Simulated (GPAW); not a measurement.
# Dielectric function and optical constants of SnPd3, part 2 of 2

Aim: the dielectric function of SnPd3, and the optical constants that follow from it.

GPAW 26.7.0; DFT, revPBE, plane-wave PAW (GPAW data sets), scalar-relativistic, RPA, optical limit.

So far. Step 2 (Ground state): There are states at the Fermi level within the smearing, so the occupations stay smeared and the carriers get a Drude term.

**4. Dielectric function, RPA**

Transitions between filled and empty bands, summed over the zone, give the optical response, so mesh, band count and broadening shape it.

The induced potential is part of this response.

This step: DFT, revPBE, plane-wave PAW (GPAW data sets), scalar-relativistic, RPA, optical limit (GPAW 26.7.0).

Input file df.py:

```python
from gpaw.response.df import DielectricFunction

df = DielectricFunction('full.gpw', frequencies={'type': 'nonlinear', 'domega0': 0.03, 'omega2': 8},
                        ecut=80,
                        eta=0.15,
                        nbands=62,
                        rate=0.03,
                        txt='df.txt')
for direction in ['x', 'z']:
    df.get_dielectric_function(xc='RPA', direction=direction, filename=f'df_{direction}.csv')
```

The run is started by

```
OMP_NUM_THREADS=1 python df.py
```

Output:

```text
Using integrator: PointIntegrator
NonLinearFrequencyDescriptor(from 0.000 to 81.948 eV, 522 points)
Nonperiodic BCs:  [False False False]
Using integrator: PointIntegrator
NonLinearFrequencyDescriptor(from 0.000 to 81.948 eV, 522 points)
Nonperiodic BCs:  [False False False]
Using integrator: PointIntegrator

Calculating chi0 body with:
    Ground state adapter containing:
    Number of spins: 1
    Number of kpoints: 640
    Number of irreducible kpoints: 90
    Number of completely occupied states: 29
    Number of partially occupied states: 33

    Linear response parametrization:
    q_c: [0.0, 0.0, 0.0]
    Number of frequency points: 522
    Planewave cutoff: 80.0
    Number of bands: 62
    Number of planewaves: 93
    Broadening (eta): 0.15

Integrating chi0 body.

Symmetries of q_c:
    Direct symmetries (Uq -> q): 16
    Indirect symmetries (TUq -> q): 0
In total 16 allowed symmetries.

90 groups of equivalent kpoints. 85.9375% reduction.

Integral kind: spectral function

Calculating chi0 optical extensions with:
    Ground state adapter containing:
    Number of spins: 1
    Number of kpoints: 640
    Number of irreducible kpoints: 90
    Number of completely occupied states: 29
    Number of partially occupied states: 33

    Linear response parametrization:
    Number of frequency points: 522
    Planewave cutoff: 80.0
    Number of bands: 62
    Number of planewaves: 93
    Broadening (eta): 0.15
Integrating chi0 head and wings.

Symmetries of q_c:
    Direct symmetries (Uq -> q): 16
    Indirect symmetries (TUq -> q): 0
In total 16 allowed symmetries.

90 groups of equivalent kpoints. 85.9375% reduction.

Integral kind: spectral function wings

Calculating drude chi0 with:
    Number of frequency points:522
    Plasma frequency decay rate: 0.03 eV

    Ground state adapter containing:
    Number of spins: 1
    Number of kpoints: 640
    Number of irreducible kpoints: 90
    Number of completely occupied states: 29
    Number of partially occupied states: 33

Symmetries of q_c:
    Direct symmetries (Uq -> q): 16
    Indirect symmetries (TUq -> q): 0
In total 16 allowed symmetries.

90 groups of equivalent kpoints. 85.9375% reduction.

Integral kind: intraband
Plasma frequency:
[[1.75-0.j 0.  +0.j 0.  +0.j]
 [0.  +0.j 1.75-0.j 0.  +0.j]
 [0.  +0.j 0.  +0.j 1.75-0.j]]
```

Wall time 37 s (1 thread of Arm Neoverse V1, shared host); peak memory 0.48 GiB.

Some rows of df_x.csv (energy; Re and Im without local fields; Re and Im with them):

```text
0.000000, 3571.434803, -0.000000, 3570.820566, -0.000000
0.555532, 43.812650, 37.375410, 42.996136, 36.998435
1.143969, 23.666098, 45.314917, 23.448193, 44.416356
1.768324, -4.361085, 38.138950, -3.975241, 37.875592
2.431988, -7.720958, 17.958593, -7.678516, 17.836708
3.138794, -5.227968, 11.371437, -5.109216, 11.274640
3.893091, -3.336281, 6.868480, -3.260070, 6.843129
4.699832, -1.141683, 5.494353, -1.083527, 5.441981
5.564682, -0.978921, 5.225190, -0.880303, 5.236706
6.494155, -0.946961, 4.779500, -0.922934, 4.867460
7.495775, -0.658618, 3.726893, -0.690044, 3.820285
8.578281, -0.048298, 3.177232, -0.170324, 3.217112
9.751884, -0.508505, 3.170507, -0.587823, 3.117819
11.028587, -0.460810, 2.518464, -0.534296, 2.480423
12.422601, -0.415699, 2.159936, -0.458400, 2.136578
13.950874, -0.269959, 1.585857, -0.315587, 1.535691
15.633783, -0.035194, 1.264538, -0.075570, 1.196269
17.496047, 0.085222, 1.301929, 0.084857, 1.212156
19.567954, 0.093801, 1.001866, 0.101923, 0.887405
21.887015, 0.076231, 0.640902, 0.112570, 0.627745
24.500258, 0.218688, 0.447203, 0.244403, 0.427031
```

The Im ε has structure finer than the step of the table below, so its rows give means over 1 eV, whole bins alone (the curve runs from 0.305 to 25.0 eV). Peaks (eV: height): E ∥ x 0.7: 49.3, 1.2: 47.6; E ∥ z 1.6: 55.2.

Sum at mesh points, not converged in k. Table of Im ε by photon energy; means over each step:

| photon energy (eV) | E ∥ x | E ∥ z |
| --- | --- | --- |
| 1 | 43.9 | 42.8 |
| 2 | 30.2 | 32.1 |
| 3 | 12.2 | 11.9 |
| 4 | 6.89 | 6.08 |
| 5 | 5.60 | 5.60 |
| 6 | 5.12 | 5.33 |
| 7 | 4.15 | 4.31 |
| 8 | 3.43 | 3.26 |
| 9 | 3.38 | 3.17 |
| 10 | 2.99 | 2.76 |
| 11 | 2.47 | 2.42 |
| 12 | 2.19 | 2.11 |
| 13 | 1.80 | 1.94 |
| 14 | 1.50 | 1.52 |
| 15 | 1.28 | 1.26 |
| 16 | 1.16 | 1.24 |
| 17 | 1.15 | 1.31 |
| 18 | 1.17 | 1.22 |
| 19 | 0.923 | 0.971 |
| 20 | 0.895 | 0.886 |
| 21 | 0.768 | 0.741 |
| 22 | 0.637 | 0.710 |
| 23 | 0.581 | 0.555 |
| 24 | 0.485 | 0.499 |

Values under 1 per cm are given as 1; sum at mesh points, not converged in k. Table of absorption coefficient by photon energy:

| photon energy (eV) | E ∥ x (1/cm) | E ∥ z (1/cm) |
| --- | --- | --- |
| 0.492 | 1.2e5 | 1.7e5 |
| 1.010 | 3.5e5 | 3.7e5 |
| 1.486 | 6.4e5 | 6.9e5 |
| 1.985 | 9.5e5 | 9.4e5 |
| 2.508 | 9.3e5 | 9.7e5 |
| 3.018 | 9.2e5 | 9.4e5 |
| 3.510 | 9.7e5 | 9.7e5 |
| 3.980 | 9.0e5 | 8.7e5 |
| 4.516 | 9.0e5 | 9.0e5 |
| 4.981 | 9.1e5 | 9.2e5 |
| 5.515 | 9.9e5 | 9.6e5 |
| 6.021 | 1.1e6 | 1.0e6 |
| 6.494 | 1.1e6 | 1.2e6 |
| 6.985 | 1.1e6 | 1.2e6 |
| 7.496 | 1.1e6 | 1.2e6 |
| 8.026 | 1.1e6 | 1.1e6 |
| 8.516 | 1.1e6 | 1.1e6 |
| 9.023 | 1.2e6 | 1.2e6 |
| 9.483 | 1.3e6 | 1.3e6 |
| 10.026 | 1.4e6 | 1.3e6 |
| 10.519 | 1.4e6 | 1.3e6 |
| 11.029 | 1.4e6 | 1.3e6 |
| 11.479 | 1.4e6 | 1.4e6 |
| 12.023 | 1.4e6 | 1.3e6 |
| 12.504 | 1.5e6 | 1.4e6 |
| 13.000 | 1.4e6 | 1.5e6 |
| 13.512 | 1.4e6 | 1.4e6 |
| 14.040 | 1.4e6 | 1.5e6 |
| 14.493 | 1.4e6 | 1.3e6 |
| 14.960 | 1.3e6 | 1.2e6 |
| 15.536 | 1.3e6 | 1.3e6 |
| 16.031 | 1.3e6 | 1.3e6 |
| 16.541 | 1.2e6 | 1.3e6 |
| 16.959 | 1.2e6 | 1.3e6 |
| 17.496 | 1.3e6 | 1.5e6 |
| 18.049 | 1.4e6 | 1.5e6 |
| 18.504 | 1.4e6 | 1.5e6 |
| 18.969 | 1.3e6 | 1.4e6 |
| 19.447 | 1.2e6 | 1.3e6 |
| 20.061 | 1.3e6 | 1.4e6 |
| 20.438 | 1.3e6 | 1.3e6 |
| 20.953 | 1.3e6 | 1.2e6 |
| 21.482 | 1.2e6 | 1.2e6 |
| 22.024 | 1.1e6 | 1.3e6 |
| 22.440 | 1.1e6 | 1.2e6 |
| 23.009 | 1.1e6 | 1.1e6 |
| 23.446 | 1.1e6 | 9.9e5 |
| 24.042 | 9.8e5 | 1.0e6 |
| 24.500 | 8.7e5 | 9.4e5 |

Sum at mesh points, not converged in k. Table of reflectivity at normal incidence by photon energy; read off at these points:

| photon energy (eV) | E ∥ x (%) | E ∥ z (%) |
| --- | --- | --- |
| 1.0 | 60.2 | 61.7 |
| 1.7 | 65.2 | 70.2 |
| 2.0 | 67.5 | 67.5 |
| 3.0 | 56.1 | 59.1 |
| 4.0 | 46.7 | 46.9 |
| 5.0 | 36.2 | 36.8 |
| 6.0 | 34.7 | 33.3 |
| 7.0 | 32.9 | 36.8 |
| 8.0 | 28.6 | 30.0 |
| 9.0 | 25.9 | 25.8 |
| 10.0 | 29.2 | 28.8 |
| 11.0 | 27.7 | 24.0 |
| 12.0 | 27.8 | 25.3 |
| 13.0 | 27.1 | 26.7 |
| 14.0 | 23.9 | 26.4 |
| 15.0 | 22.4 | 17.9 |
| 16.0 | 18.8 | 17.2 |
| 17.0 | 14.6 | 15.5 |
| 18.0 | 16.5 | 18.7 |
| 18.6 | 19.9 | 20.1 |
| 19.0 | 17.4 | 18.7 |
| 20.0 | 15.3 | 16.7 |
| 21.0 | 17.3 | 15.0 |
| 22.0 | 13.8 | 14.4 |
| 23.0 | 13.1 | 14.2 |
| 24.0 | 12.0 | 11.6 |

Sum at mesh points, not converged in k. Loss function −Im 1/ε at q → 0 against energy loss; read off at these points:

| energy loss (eV) | E ∥ x | E ∥ z |
| --- | --- | --- |
| 1.0 | 0.0186 | 0.0175 |
| 2.0 | 0.0279 | 0.0295 |
| 3.0 | 0.0702 | 0.0672 |
| 4.0 | 0.130 | 0.143 |
| 5.0 | 0.172 | 0.173 |
| 6.0 | 0.185 | 0.184 |
| 7.0 | 0.241 | 0.222 |
| 8.0 | 0.301 | 0.307 |
| 9.0 | 0.288 | 0.306 |
| 10.0 | 0.327 | 0.335 |
| 11.0 | 0.384 | 0.401 |
| 12.0 | 0.428 | 0.483 |
| 13.0 | 0.525 | 0.459 |
| 14.0 | 0.629 | 0.564 |
| 15.0 | 0.783 | 0.814 |
| 16.0 | 0.849 | 0.775 |
| 17.0 | 0.850 | 0.743 |
| 18.0 | 0.842 | 0.809 |
| 19.0 | 1.11 | 1.03 |
| 20.0 | 1.09 | 1.09 |
| 21.0 | 1.32 | 1.37 |
| 22.0 | 1.54 | 1.30 |
| 23.0 | 1.60 | 1.71 |
| 23.4 | 1.65 | 1.85 |
| 24.0 | 1.78 | 1.65 |
| 24.2 | 1.82 | 1.76 |

The Im ε, E ∥ x has structure finer than the step of the table below, so its rows give means over 0.5 eV, whole bins alone (the curve runs from 0.305 to 25.0 eV). Peaks (eV: height): without local fields 0.75: 49.9, 1.25: 48.5; with local fields 0.75: 49.3, 1.25: 47.6.

Sum at mesh points, not converged in k. The Im ε, E ∥ x by photon energy; means over each step:

| photon energy (eV) | without local fields | with local fields |
| --- | --- | --- |
| 1.0 | 45.0 | 44.3 |
| 1.5 | 43.9 | 43.3 |
| 2.0 | 30.3 | 30.2 |
| 2.5 | 16.9 | 16.8 |
| 3.0 | 12.0 | 11.8 |
| 3.5 | 9.02 | 8.95 |
| 4.0 | 6.69 | 6.65 |
| 4.5 | 5.87 | 5.83 |
| 5.0 | 5.71 | 5.68 |
| 5.5 | 5.33 | 5.34 |
| 6.0 | 5.13 | 5.22 |
| 6.5 | 4.65 | 4.74 |
| 7.0 | 3.96 | 4.05 |
| 7.5 | 3.72 | 3.82 |
| 8.0 | 3.29 | 3.36 |
| 8.5 | 3.20 | 3.24 |
| 9.0 | 3.45 | 3.43 |
| 9.5 | 3.33 | 3.32 |
| 10.0 | 2.99 | 2.96 |
| 10.5 | 2.70 | 2.70 |
| 11.0 | 2.51 | 2.47 |
| 11.5 | 2.34 | 2.30 |
| 12.0 | 2.23 | 2.19 |
| 12.5 | 2.09 | 2.07 |
| 13.0 | 1.82 | 1.77 |
| 13.5 | 1.63 | 1.58 |
| 14.0 | 1.55 | 1.51 |
| 14.5 | 1.47 | 1.42 |
| 15.0 | 1.31 | 1.25 |
| 15.5 | 1.27 | 1.21 |
| 16.0 | 1.23 | 1.16 |
| 16.5 | 1.18 | 1.11 |
| 17.0 | 1.24 | 1.15 |
| 17.5 | 1.28 | 1.20 |
| 18.0 | 1.27 | 1.19 |
| 18.5 | 1.12 | 1.06 |
| 19.0 | 0.973 | 0.905 |
| 19.5 | 0.996 | 0.887 |
| 20.0 | 1.02 | 0.908 |
| 20.5 | 0.918 | 0.859 |
| 21.0 | 0.782 | 0.764 |
| 21.5 | 0.682 | 0.677 |
| 22.0 | 0.642 | 0.629 |
| 22.5 | 0.640 | 0.622 |
| 23.0 | 0.603 | 0.582 |
| 23.5 | 0.560 | 0.541 |
| 24.0 | 0.498 | 0.484 |
| 24.5 | 0.449 | 0.430 |

At chosen wavelengths:

| wavelength (nm) | n x | k x | R (%) x | 1/α x | n z | k z | R (%) z | 1/α z |
| --- | --- | --- | --- | --- | --- | --- | --- | --- |
| 1064 | 6.05 | 3.762 | 62.1 | 23 nm | 5.96 | 3.608 | 61.2 | 23 nm |
| 800 | 4.99 | 4.374 | 63.7 | 15 nm | 5.53 | 4.982 | 67.2 | 13 nm |
| 450 | 1.98 | 3.301 | 59.9 | 11 nm | 1.86 | 3.529 | 63.9 | 10 nm |
| 365 | 1.72 | 2.798 | 54.8 | 10 nm | 1.51 | 2.942 | 59.6 | 9.9 nm |
| 308 | 1.47 | 2.199 | 46.2 | 11 nm | 1.31 | 2.107 | 46.4 | 12 nm |
| 248 | 1.59 | 1.805 | 36.2 | 11 nm | 1.55 | 1.819 | 36.8 | 11 nm |
| 193 | 1.44 | 1.701 | 34.9 | 9.0 nm | 1.50 | 1.788 | 36.5 | 8.6 nm |

In reflection the computed colour is light grey: x = 0.321, y = 0.335, luminous reflectivity 65 %.

**5. Outcome**

What this shows: At this level (revPBE, RPA) SnPd3 is a metal. The mesh is too coarse to trust the carriers' weight, the reflectivity or the colour to better than tens of per cent. In reflection the computed colour is light grey: x = 0.321, y = 0.335, luminous reflectivity 65 %. The carriers' damping of 0.03 eV is typed, not computed; it shapes the response at the lowest energies. Spin-orbit coupling is left out although heavy atoms are present. In this version of GPAW the matrix elements of the optical limit are incomplete, which can lower ε − 1 by up to a tenth where first-row anions or d states rule, and shift it by more in d metals. GPAW's carrier term has the form −ωp²/(ω + i·rate)², which damps like twice the rate and fails at low energy, so the curves leave the lowest energies out. The sum runs over mesh points 0.19 Å⁻¹ apart with no interpolation, so peaks are partly noise of the mesh, and the Drude plasma energy, a sum over the Fermi surface, isn't converged.

[Machine, clock and banner lines and Python warnings are left out of the logs.]

[Logs are printed without paths, hosts, clocks, repeated set-up lines and the standing remarks that a program may print on its own settings, such as how far it seeks lower states.]

[Hosts, paths, dates, database ids (printed as entryN), source tags and the programs' standing remarks are cut or masked in the printed files.]
